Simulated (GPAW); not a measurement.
# Optical spectrum of ZnO (zincite), level by level

Settings are changed, step by step, from a base run on ZnO (zincite).

Program: GPAW 26.7.0. Level of theory: DFT, LDA, plane-wave PAW (GPAW data sets), scalar-relativistic, RPA, optical limit. Results are calculated unless marked as measured.

### 1. The structure

Symmetry: P6_3mc, No. 186, hexagonal system. The conventional cell has a = 3.249 Å, b = 3.249 Å, c = 5.206 Å, α = 90.00°, β = 90.00°, γ = 120.00°. Zn has 4 O at 1.97 to 1.98 Å nearest. Nearest to O lie 4 Zn at 1.97 to 1.98 Å. Farther neighbours and most contacts between anions are not listed.

Coordinates:

```cif
data_structure
_symmetry_space_group_name_H-M 'P6_3mc'
_symmetry_Int_Tables_number 186
_cell_length_a 3.2493
_cell_length_b 3.2493
_cell_length_c 5.2057
_cell_angle_alpha 90.000
_cell_angle_beta 90.000
_cell_angle_gamma 120.000
_cell_volume 47.60
loop_
_atom_site_label
_atom_site_type_symbol
_atom_site_symmetry_multiplicity
_atom_site_Wyckoff_symbol
_atom_site_fract_x
_atom_site_fract_y
_atom_site_fract_z
_atom_site_occupancy
Zn1 Zn 2 b 0.66667 0.33333 0.00000 1
O1 O 2 b 0.33333 0.66667 0.87901 1
```

### 2. Ground state

The self-consistent density comes first; it also tells whether there is a gap, which decides the occupations and the need for a Drude term.

This step: DFT, LDA, plane-wave PAW (GPAW data sets), scalar-relativistic, ground state (GPAW 26.7.0).

Input file gs.py:

```python
from ase import Atoms
from ase.dft.bandgap import bandgap
from gpaw import GPAW, PW, FermiDirac

atoms = Atoms(['Zn', 'Zn', 'O', 'O'],
              cell=[[3.249307999988, 0.000000000000, 0.000000000000],
                    [-1.624653999994, 2.813983272710, 0.000000000000],
                    [0.000000000000, 0.000000000000, 5.205709000000]],
              scaled_positions=[[0.666666666667, 0.333333333333, 0.000000000000],
                                [0.333333333333, 0.666666666667, 0.500000000000],
                                [0.333333333333, 0.666666666667, 0.879010000000],
                                [0.666666666667, 0.333333333333, 0.379010000000]],
              pbc=[True, True, True])
atoms.calc = GPAW(mode=PW(400), xc='LDA', kpts={'size': (9, 9, 5), 'gamma': True},
                  occupations=FermiDirac(0.05), maxiter=150, txt='gs.txt')
print('energy (eV)', atoms.get_potential_energy())
print('Fermi level (eV)', atoms.calc.get_fermi_level())
print('valence electrons', atoms.calc.get_number_of_electrons())
print('gap (eV)', bandgap(atoms.calc, output=None)[0])
print('direct gap (eV)', bandgap(atoms.calc, direct=True, output=None)[0])
atoms.calc.write('gs.gpw')
```

Run with:

```bash
$ OMP_NUM_THREADS=1 python gs.py
```

Numbers of over 12 decimals in the logs are rounded to 6 here.

The log of the run:

```text
__  _  _
 | _ |_)|_||  |
 |__||  | ||/\| - 26.7.0

Versions:
  Python: 3.12.14
  ASE:    3.29.0
  Numpy:  2.5.5
  Scipy:  1.18.1
  Libxc:  7.0.0

Input parameters:
  mode=PW(ecut=400.0),
  kpts=MonkhorstPack(size=(9, 9, 5), gamma=True),
  maxiter=150,
  occupations=Occupations(name='fermi-dirac', width=0.05, fixmagmom=False),
  xc=XC(name='LDA')

Diagonalizing LCAO Hamiltonian
Converting LCAO to pw mode

        O

[...]
|         10 |        -0.844 |     2.000 |
|         11 |        -0.844 |     2.000 |
[...]
|         24 |        17.418 |     0.000 |
|         25 |        17.418 |     0.000 |

Gap: 0.571 eV
Transition (v -> c):
  (s=0, k=0, n=17, [0.00, 0.00, 0.00]) -> (s=0, k=0, n=18, [0.00, 0.00, 0.00])
No difference between direct/indirect transitions

--- standard output ---
energy (eV) -18.001717
Fermi level (eV) 3.864896
valence electrons 36.0
gap (eV) 0.571223
direct gap (eV) 0.571223
[key lines of the parts left out:]
Converged in 9 steps
Free energy:     -18.001731
dipole moment: (-0.000028, 0.000017, -8.230705)  # |e|*Ang
```

Elapsed: 16 s, on 1 thread of Arm Neoverse V2, shared host; peak memory 0.15 GiB.

This step gave:

```
energy                 : -18.00 eV
Fermi energy           : 3.865 eV
gap on the k-mesh      : 0.5712 eV
direct gap on the mesh : 0.5712 eV
electrons              : 36
```

There is a gap, 0.57 eV on this mesh (points off the mesh can give less), so no carriers' term is needed.

### 3. Bands for the response

At the fixed density, many empty bands are solved on the mesh of the response, since the spectrum sums over them.

This step: DFT, LDA, plane-wave PAW (GPAW data sets), scalar-relativistic, bands at fixed density (GPAW 26.7.0).

Input file nscf.py:

```python
from ase.dft.bandgap import bandgap
from gpaw import GPAW, FermiDirac

calc = GPAW('gs.gpw').fixed_density(kpts={'size': (12, 12, 6), 'gamma': True}, nbands=49, convergence={'bands': 43},
                                    occupations=FermiDirac(0.001), txt='nscf.txt')
print('gap (eV)', bandgap(calc, output=None)[0])
print('direct gap (eV)', bandgap(calc, direct=True, output=None)[0])
print('top band over the Fermi level (eV)', min(calc.get_eigenvalues(kpt=k)[42] for k in range(len(calc.get_ibz_k_points()))) - calc.get_fermi_level())
calc.write('full.gpw', mode='all')
```

Run with:

```bash
$ OMP_NUM_THREADS=1 python nscf.py
```

The log of the run:

```text
Diagonalizing LCAO Hamiltonian
Converting LCAO to pw mode
convergence criteria:
- Maximum integral of absolute [eigenst]ate change: 4e-08 eV^2 / valence electron
maximum number of iterations: 150

SCF iterations
|iter     |      energy | eigst |  dens |
|iter:   1||             | +3.37 |       |
|iter:   2||             | +2.33 |       |
|iter:   3||             | +1.74 |       |
[...]
|iter:  15||             | -6.60 |       |
|iter:  16||             | -7.19 |       |
|iter:  17||             | -7.67c|       |
SCF steps: 17
  __  _  _
 | _ |_)|_||  |
 |__||  | ||/\| - 26.7.0

Versions:
  Python: 3.12.14
  ASE:    3.29.0
  Numpy:  2.5.5
  Scipy:  1.18.1
  Libxc:  7.0.0

Input parameters:
  mode=PW(ecut=400.0),
  convergence={'bands': 43},
  gpts=array([15, 15, 25]),
  kpts=MonkhorstPack(size=(12, 12, 6), gamma=True),
  maxiter=150,
  nbands=49,
  occupations=Occupations(name='fermi-dirac', width=0.001, fixmagmom=False),
  parallel={},
  xc=XC(name='LDA')

--- standard output ---
gap (eV) 0.571223
direct gap (eV) 0.571223
top band over the Fermi level (eV) 31.207886
```

The job ended after 90 s (1 thread; peak memory 0.23 GiB).

### 4. Dielectric function, RPA

Local fields let the induced charge screen the field inside the cell, which as a rule lowers ε, most along directions where the density is uneven.

This step: DFT, LDA, plane-wave PAW (GPAW data sets), scalar-relativistic, RPA, optical limit (GPAW 26.7.0).

Input file df.py:

```python
from gpaw.response.df import DielectricFunction

df = DielectricFunction('full.gpw', frequencies={'type': 'nonlinear', 'domega0': 0.03, 'omega2': 8},
                        ecut=30,
                        eta=0.15,
                        nbands=43,
                        txt='df.txt')
for direction in ['x', 'z']:
    df.get_dielectric_function(xc='RPA', direction=direction, filename=f'df_{direction}.csv')
```

Run with:

```bash
$ OMP_NUM_THREADS=1 python df.py
```

The log of the run:

```text
Using integrator: PointIntegrator
NonLinearFrequencyDescriptor(from 0.000 to 55.235 eV, 478 points)
Nonperiodic BCs:  [False False False]
Using integrator: PointIntegrator
NonLinearFrequencyDescriptor(from 0.000 to 55.235 eV, 478 points)
Nonperiodic BCs:  [False False False]

Calculating chi0 body with:
    Ground state adapter containing:
    Number of spins: 1
    Number of kpoints: 864
    Number of irreducible kpoints: 100
    Number of completely occupied states: 18
    Number of partially occupied states: 18

    Linear response parametrization:
    q_c: [0.0, 0.0, 0.0]
[...]
Calculating chi0 optical extensions with:
    Ground state adapter containing:
    Number of spins: 1
    Number of kpoints: 864
    Number of irreducible kpoints: 100
    Number of completely occupied states: 18
    Number of partially occupied states: 18

    Linear response parametrization:
    Number of frequency points: 478
    Planewave cutoff: 30.0
    Number of bands: 43
    Number of planewaves: 23
    Broadening (eta): 0.15
Integrating chi0 head and wings.

Symmetries of q_c:
    Direct symmetries (Uq -> q): 6
    Indirect symmetries (TUq -> q): 6
In total 12 allowed symmetries.

100 groups of equivalent kpoints. 88.425926% reduction.

Integral kind: spectral function wings
```

Wall time 11 s (1 thread); peak memory 0.23 GiB.

This step gave:

| Item | Value |
| --- | --- |
| electronic dielectric constant ε∞, mean over x, y and z (by symmetry where fewer were run) | 7.159 |
| centre of weight of the strongest loss peak in the window | 20.31 eV |

The Im ε has structure finer than the step of the table below, so its rows give means over 0.5 eV, whole bins alone (the curve runs from 0 to 25.0 eV). Peaks (eV: height): E ∥ x 0.59: 3.53, 1.28: 2.72, 1.77: 2.77, 3.47: 2.23, 4.56: 2.13, 6.87: 3.06, 10.38: 4.03; E ∥ z 0.59: 3.90, 1.28: 3.60, 5.92: 3.14, 6.82: 4.09, 8.15: 2.66, 10.66: 3.64, 11.87: 4.20.

Sum at mesh points, not converged in k; values under the direct gap are tails of Lorentzian lines. Table of Im ε by photon energy; means over each step:

```tsv
photon energy (eV)	E ∥ x	E ∥ z
0.5	2.17	2.41
1.0	1.51	1.70
1.5	2.16	2.18
2.0	1.88	2.14
2.5	1.98	2.21
3.0	1.53	1.61
3.5	1.93	2.15
4.0	1.51	1.41
4.5	1.97	2.27
5.0	1.75	1.83
5.5	2.16	2.03
6.0	2.62	2.73
6.5	2.73	2.85
7.0	2.72	3.33
7.5	2.28	2.18
8.0	2.09	2.40
8.5	2.10	2.36
9.0	2.31	2.49
9.5	2.99	2.24
10.0	3.78	2.23
10.5	3.95	3.23
11.0	3.43	3.04
11.5	3.15	3.27
12.0	3.18	4.07
12.5	3.18	3.93
13.0	2.97	3.60
13.5	3.02	3.52
14.0	2.83	3.05
14.5	2.26	2.11
15.0	1.75	1.50
15.5	1.38	1.28
16.0	1.27	1.29
16.5	1.10	1.23
17.0	0.959	1.03
17.5	0.986	0.943
18.0	0.923	0.938
18.5	0.856	0.861
19.0	0.624	0.605
19.5	0.548	0.536
20.0	0.514	0.502
20.5	0.481	0.448
21.0	0.493	0.459
21.5	0.454	0.412
22.0	0.467	0.393
22.5	0.430	0.343
23.0	0.408	0.325
23.5	0.383	0.342
24.0	0.354	0.332
24.5	0.354	0.340
```

### 5. Local-field cutoff, 130 eV

Local fields come from the short-wavelength part of the response; the cutoff sets how many plane waves describe it.

Input file df.py:

```python
from gpaw.response.df import DielectricFunction

df = DielectricFunction('full.gpw', frequencies={'type': 'nonlinear', 'domega0': 0.03, 'omega2': 8},
                        ecut=130,
                        eta=0.15,
                        nbands=43,
                        txt='df.txt')
for direction in ['z']:
    df.get_dielectric_function(xc='RPA', direction=direction, filename=f'df_{direction}.csv')
```

Run with:

```bash
$ OMP_NUM_THREADS=1 python df.py
```

The log of the run:

```text
Using integrator: PointIntegrator
NonLinearFrequencyDescriptor(from 0.000 to 55.235 eV, 478 points)
Nonperiodic BCs:  [False False False]
Using integrator: PointIntegrator
NonLinearFrequencyDescriptor(from 0.000 to 55.235 eV, 478 points)
Nonperiodic BCs:  [False False False]

Calculating chi0 body with:
    Ground state adapter containing:
    Number of spins: 1
    Number of kpoints: 864
    Number of irreducible kpoints: 100
    Number of completely occupied states: 18
    Number of partially occupied states: 18

    Linear response parametrization:
    q_c: [0.0, 0.0, 0.0]
[...]
Calculating chi0 optical extensions with:
    Ground state adapter containing:
    Number of spins: 1
    Number of kpoints: 864
    Number of irreducible kpoints: 100
    Number of completely occupied states: 18
    Number of partially occupied states: 18

    Linear response parametrization:
    Number of frequency points: 478
    Planewave cutoff: 130.0
    Number of bands: 43
    Number of planewaves: 147
    Broadening (eta): 0.15
Integrating chi0 head and wings.

Symmetries of q_c:
    Direct symmetries (Uq -> q): 6
    Indirect symmetries (TUq -> q): 6
In total 12 allowed symmetries.

100 groups of equivalent kpoints. 88.425926% reduction.

Integral kind: spectral function wings
```

Wall time 16 s (1 thread); peak memory 0.69 GiB.

Read-outs, printed or worked out from the files:

* centre of weight of the main loss peak, E along z: 20.37 eV
* electronic dielectric constant ε∞ along z: 7.273

The Im ε has structure finer than the step of the table below, so its rows give means over 1 eV, whole bins alone (the curve runs from 0 to 25.0 eV). Peaks (eV: height): base run 0.6: 3.90, 1.3: 3.60, 5.9: 3.14, 6.8: 4.09, 8.1: 2.66, 10.7: 3.64, 11.9: 4.20; local-field cutoff, 130 eV 0.6: 3.83, 1.3: 3.47, 6.0: 3.05, 6.9: 4.09, 8.1: 2.74, 10.7: 3.58, 11.9: 4.13.

The runs together. Im ε against photon energy; means over each step:

```tsv
photon energy (eV)	base run	local-field cutoff, 130 eV
1	2.34	2.27
2	2.08	1.98
3	1.88	1.78
4	1.79	1.69
5	1.88	1.80
6	2.58	2.49
7	3.06	3.11
8	2.29	2.35
9	2.42	2.47
10	2.38	2.38
11	3.17	3.14
12	3.87	3.82
13	3.69	3.70
14	2.98	2.98
15	1.55	1.54
16	1.28	1.27
17	1.05	1.06
18	0.931	0.935
19	0.629	0.637
20	0.500	0.502
21	0.447	0.446
22	0.390	0.391
23	0.330	0.330
24	0.333	0.334
```

ε∞ along z goes from 7.42 to 7.27, at about the same cost with the bands' step included (this step alone took 16 s, against 11 s). The two runs hold different numbers of directions, so their times don't compare closely.

### 6. Fewer bands

The geometry of step 4 again, with the band count changed.

How many empty bands does the window need?

Input file df.py:

```python
from gpaw.response.df import DielectricFunction

df = DielectricFunction('full.gpw', frequencies={'type': 'nonlinear', 'domega0': 0.03, 'omega2': 8},
                        ecut=30,
                        eta=0.15,
                        nbands=26,
                        txt='df.txt')
for direction in ['x']:
    df.get_dielectric_function(xc='RPA', direction=direction, filename=f'df_{direction}.csv')
```

Run with:

```bash
$ OMP_NUM_THREADS=1 python df.py
```

The log of the run:

```text
Using integrator: PointIntegrator
NonLinearFrequencyDescriptor(from 0.000 to 33.644 eV, 410 points)
Nonperiodic BCs:  [False False False]
Using integrator: PointIntegrator
NonLinearFrequencyDescriptor(from 0.000 to 33.644 eV, 410 points)
Nonperiodic BCs:  [False False False]

Calculating chi0 body with:
    Ground state adapter containing:
    Number of spins: 1
    Number of kpoints: 864
    Number of irreducible kpoints: 100
    Number of completely occupied states: 18
    Number of partially occupied states: 18

    Linear response parametrization:
    q_c: [0.0, 0.0, 0.0]
[...]
Calculating chi0 optical extensions with:
    Ground state adapter containing:
    Number of spins: 1
    Number of kpoints: 864
    Number of irreducible kpoints: 100
    Number of completely occupied states: 18
    Number of partially occupied states: 18

    Linear response parametrization:
    Number of frequency points: 410
    Planewave cutoff: 30.0
    Number of bands: 26
    Number of planewaves: 23
    Broadening (eta): 0.15
Integrating chi0 head and wings.

Symmetries of q_c:
    Direct symmetries (Uq -> q): 6
    Indirect symmetries (TUq -> q): 6
In total 12 allowed symmetries.

100 groups of equivalent kpoints. 88.425926% reduction.

Integral kind: spectral function wings
```

Run time: 5.6 s. Hardware: 1 thread; peak memory 0.23 GiB.

This step gave:

| Quantity | Value |
| --- | --- |
| electronic dielectric constant ε∞ along x | 6.881 |

The runs together. Table of Im ε by photon energy; read off at these points:

```tsv
photon energy (eV)	base run	fewer bands
0.0	0	0
0.6	3.44	3.43
1.0	1.11	1.11
2.0	1.70	1.69
3.0	1.31	1.31
4.0	1.45	1.44
5.0	1.59	1.59
6.0	2.60	2.60
6.9	3.03	3.05
7.0	2.84	2.86
8.0	2.18	2.20
9.0	2.28	2.30
10.0	3.85	3.90
10.4	4.03	4.10
11.0	3.43	3.53
11.8	3.38	-
12.0	3.21	-
12.5	3.32	-
13.0	2.95	-
14.0	2.84	-
15.0	1.77	-
16.0	1.29	-
17.0	0.936	-
18.0	0.924	-
19.0	0.613	-
20.0	0.509	-
21.0	0.502	-
22.0	0.475	-
23.0	0.404	-
24.0	0.353	-
```

ε∞ along x goes from 7.03 to 6.88, at about the same cost with the bands' step included (this step alone took 5.6 s, against 11 s). The two runs hold different numbers of directions, so their times don't compare closely.

### 7. A changed input

In this try the input is made faulty on purpose, to show what that does.

Changes to df.py since step 6:

```diff
@@ -5,3 +5,3 @@
                         eta=0.15,
-                        nbands=26,
+                        nbands=103,
                         txt='df.txt')
```

Run with:

```bash
$ OMP_NUM_THREADS=1 python df.py
```

The log of the run:

```text

--- standard output ---
[traceback left out]
AssertionError: (103, 49)
```

It took 0.81 s on 1 thread; peak memory 0.12 GiB.

The run ended with an error.

The fault put into the input: more bands than the ground-state file holds.

The base run's input doesn't have this fault.

[end of part 1 of 2]

[Machine, clock and banner lines and Python warnings are left out of the logs.]

[Logs are printed without paths, hosts, clocks, repeated set-up lines and the standing remarks that a program may print on its own settings, such as how far it seeks lower states.]

[Hosts, paths, dates, database ids (printed as entryN), source tags and the programs' standing remarks are cut or masked in the printed files.]
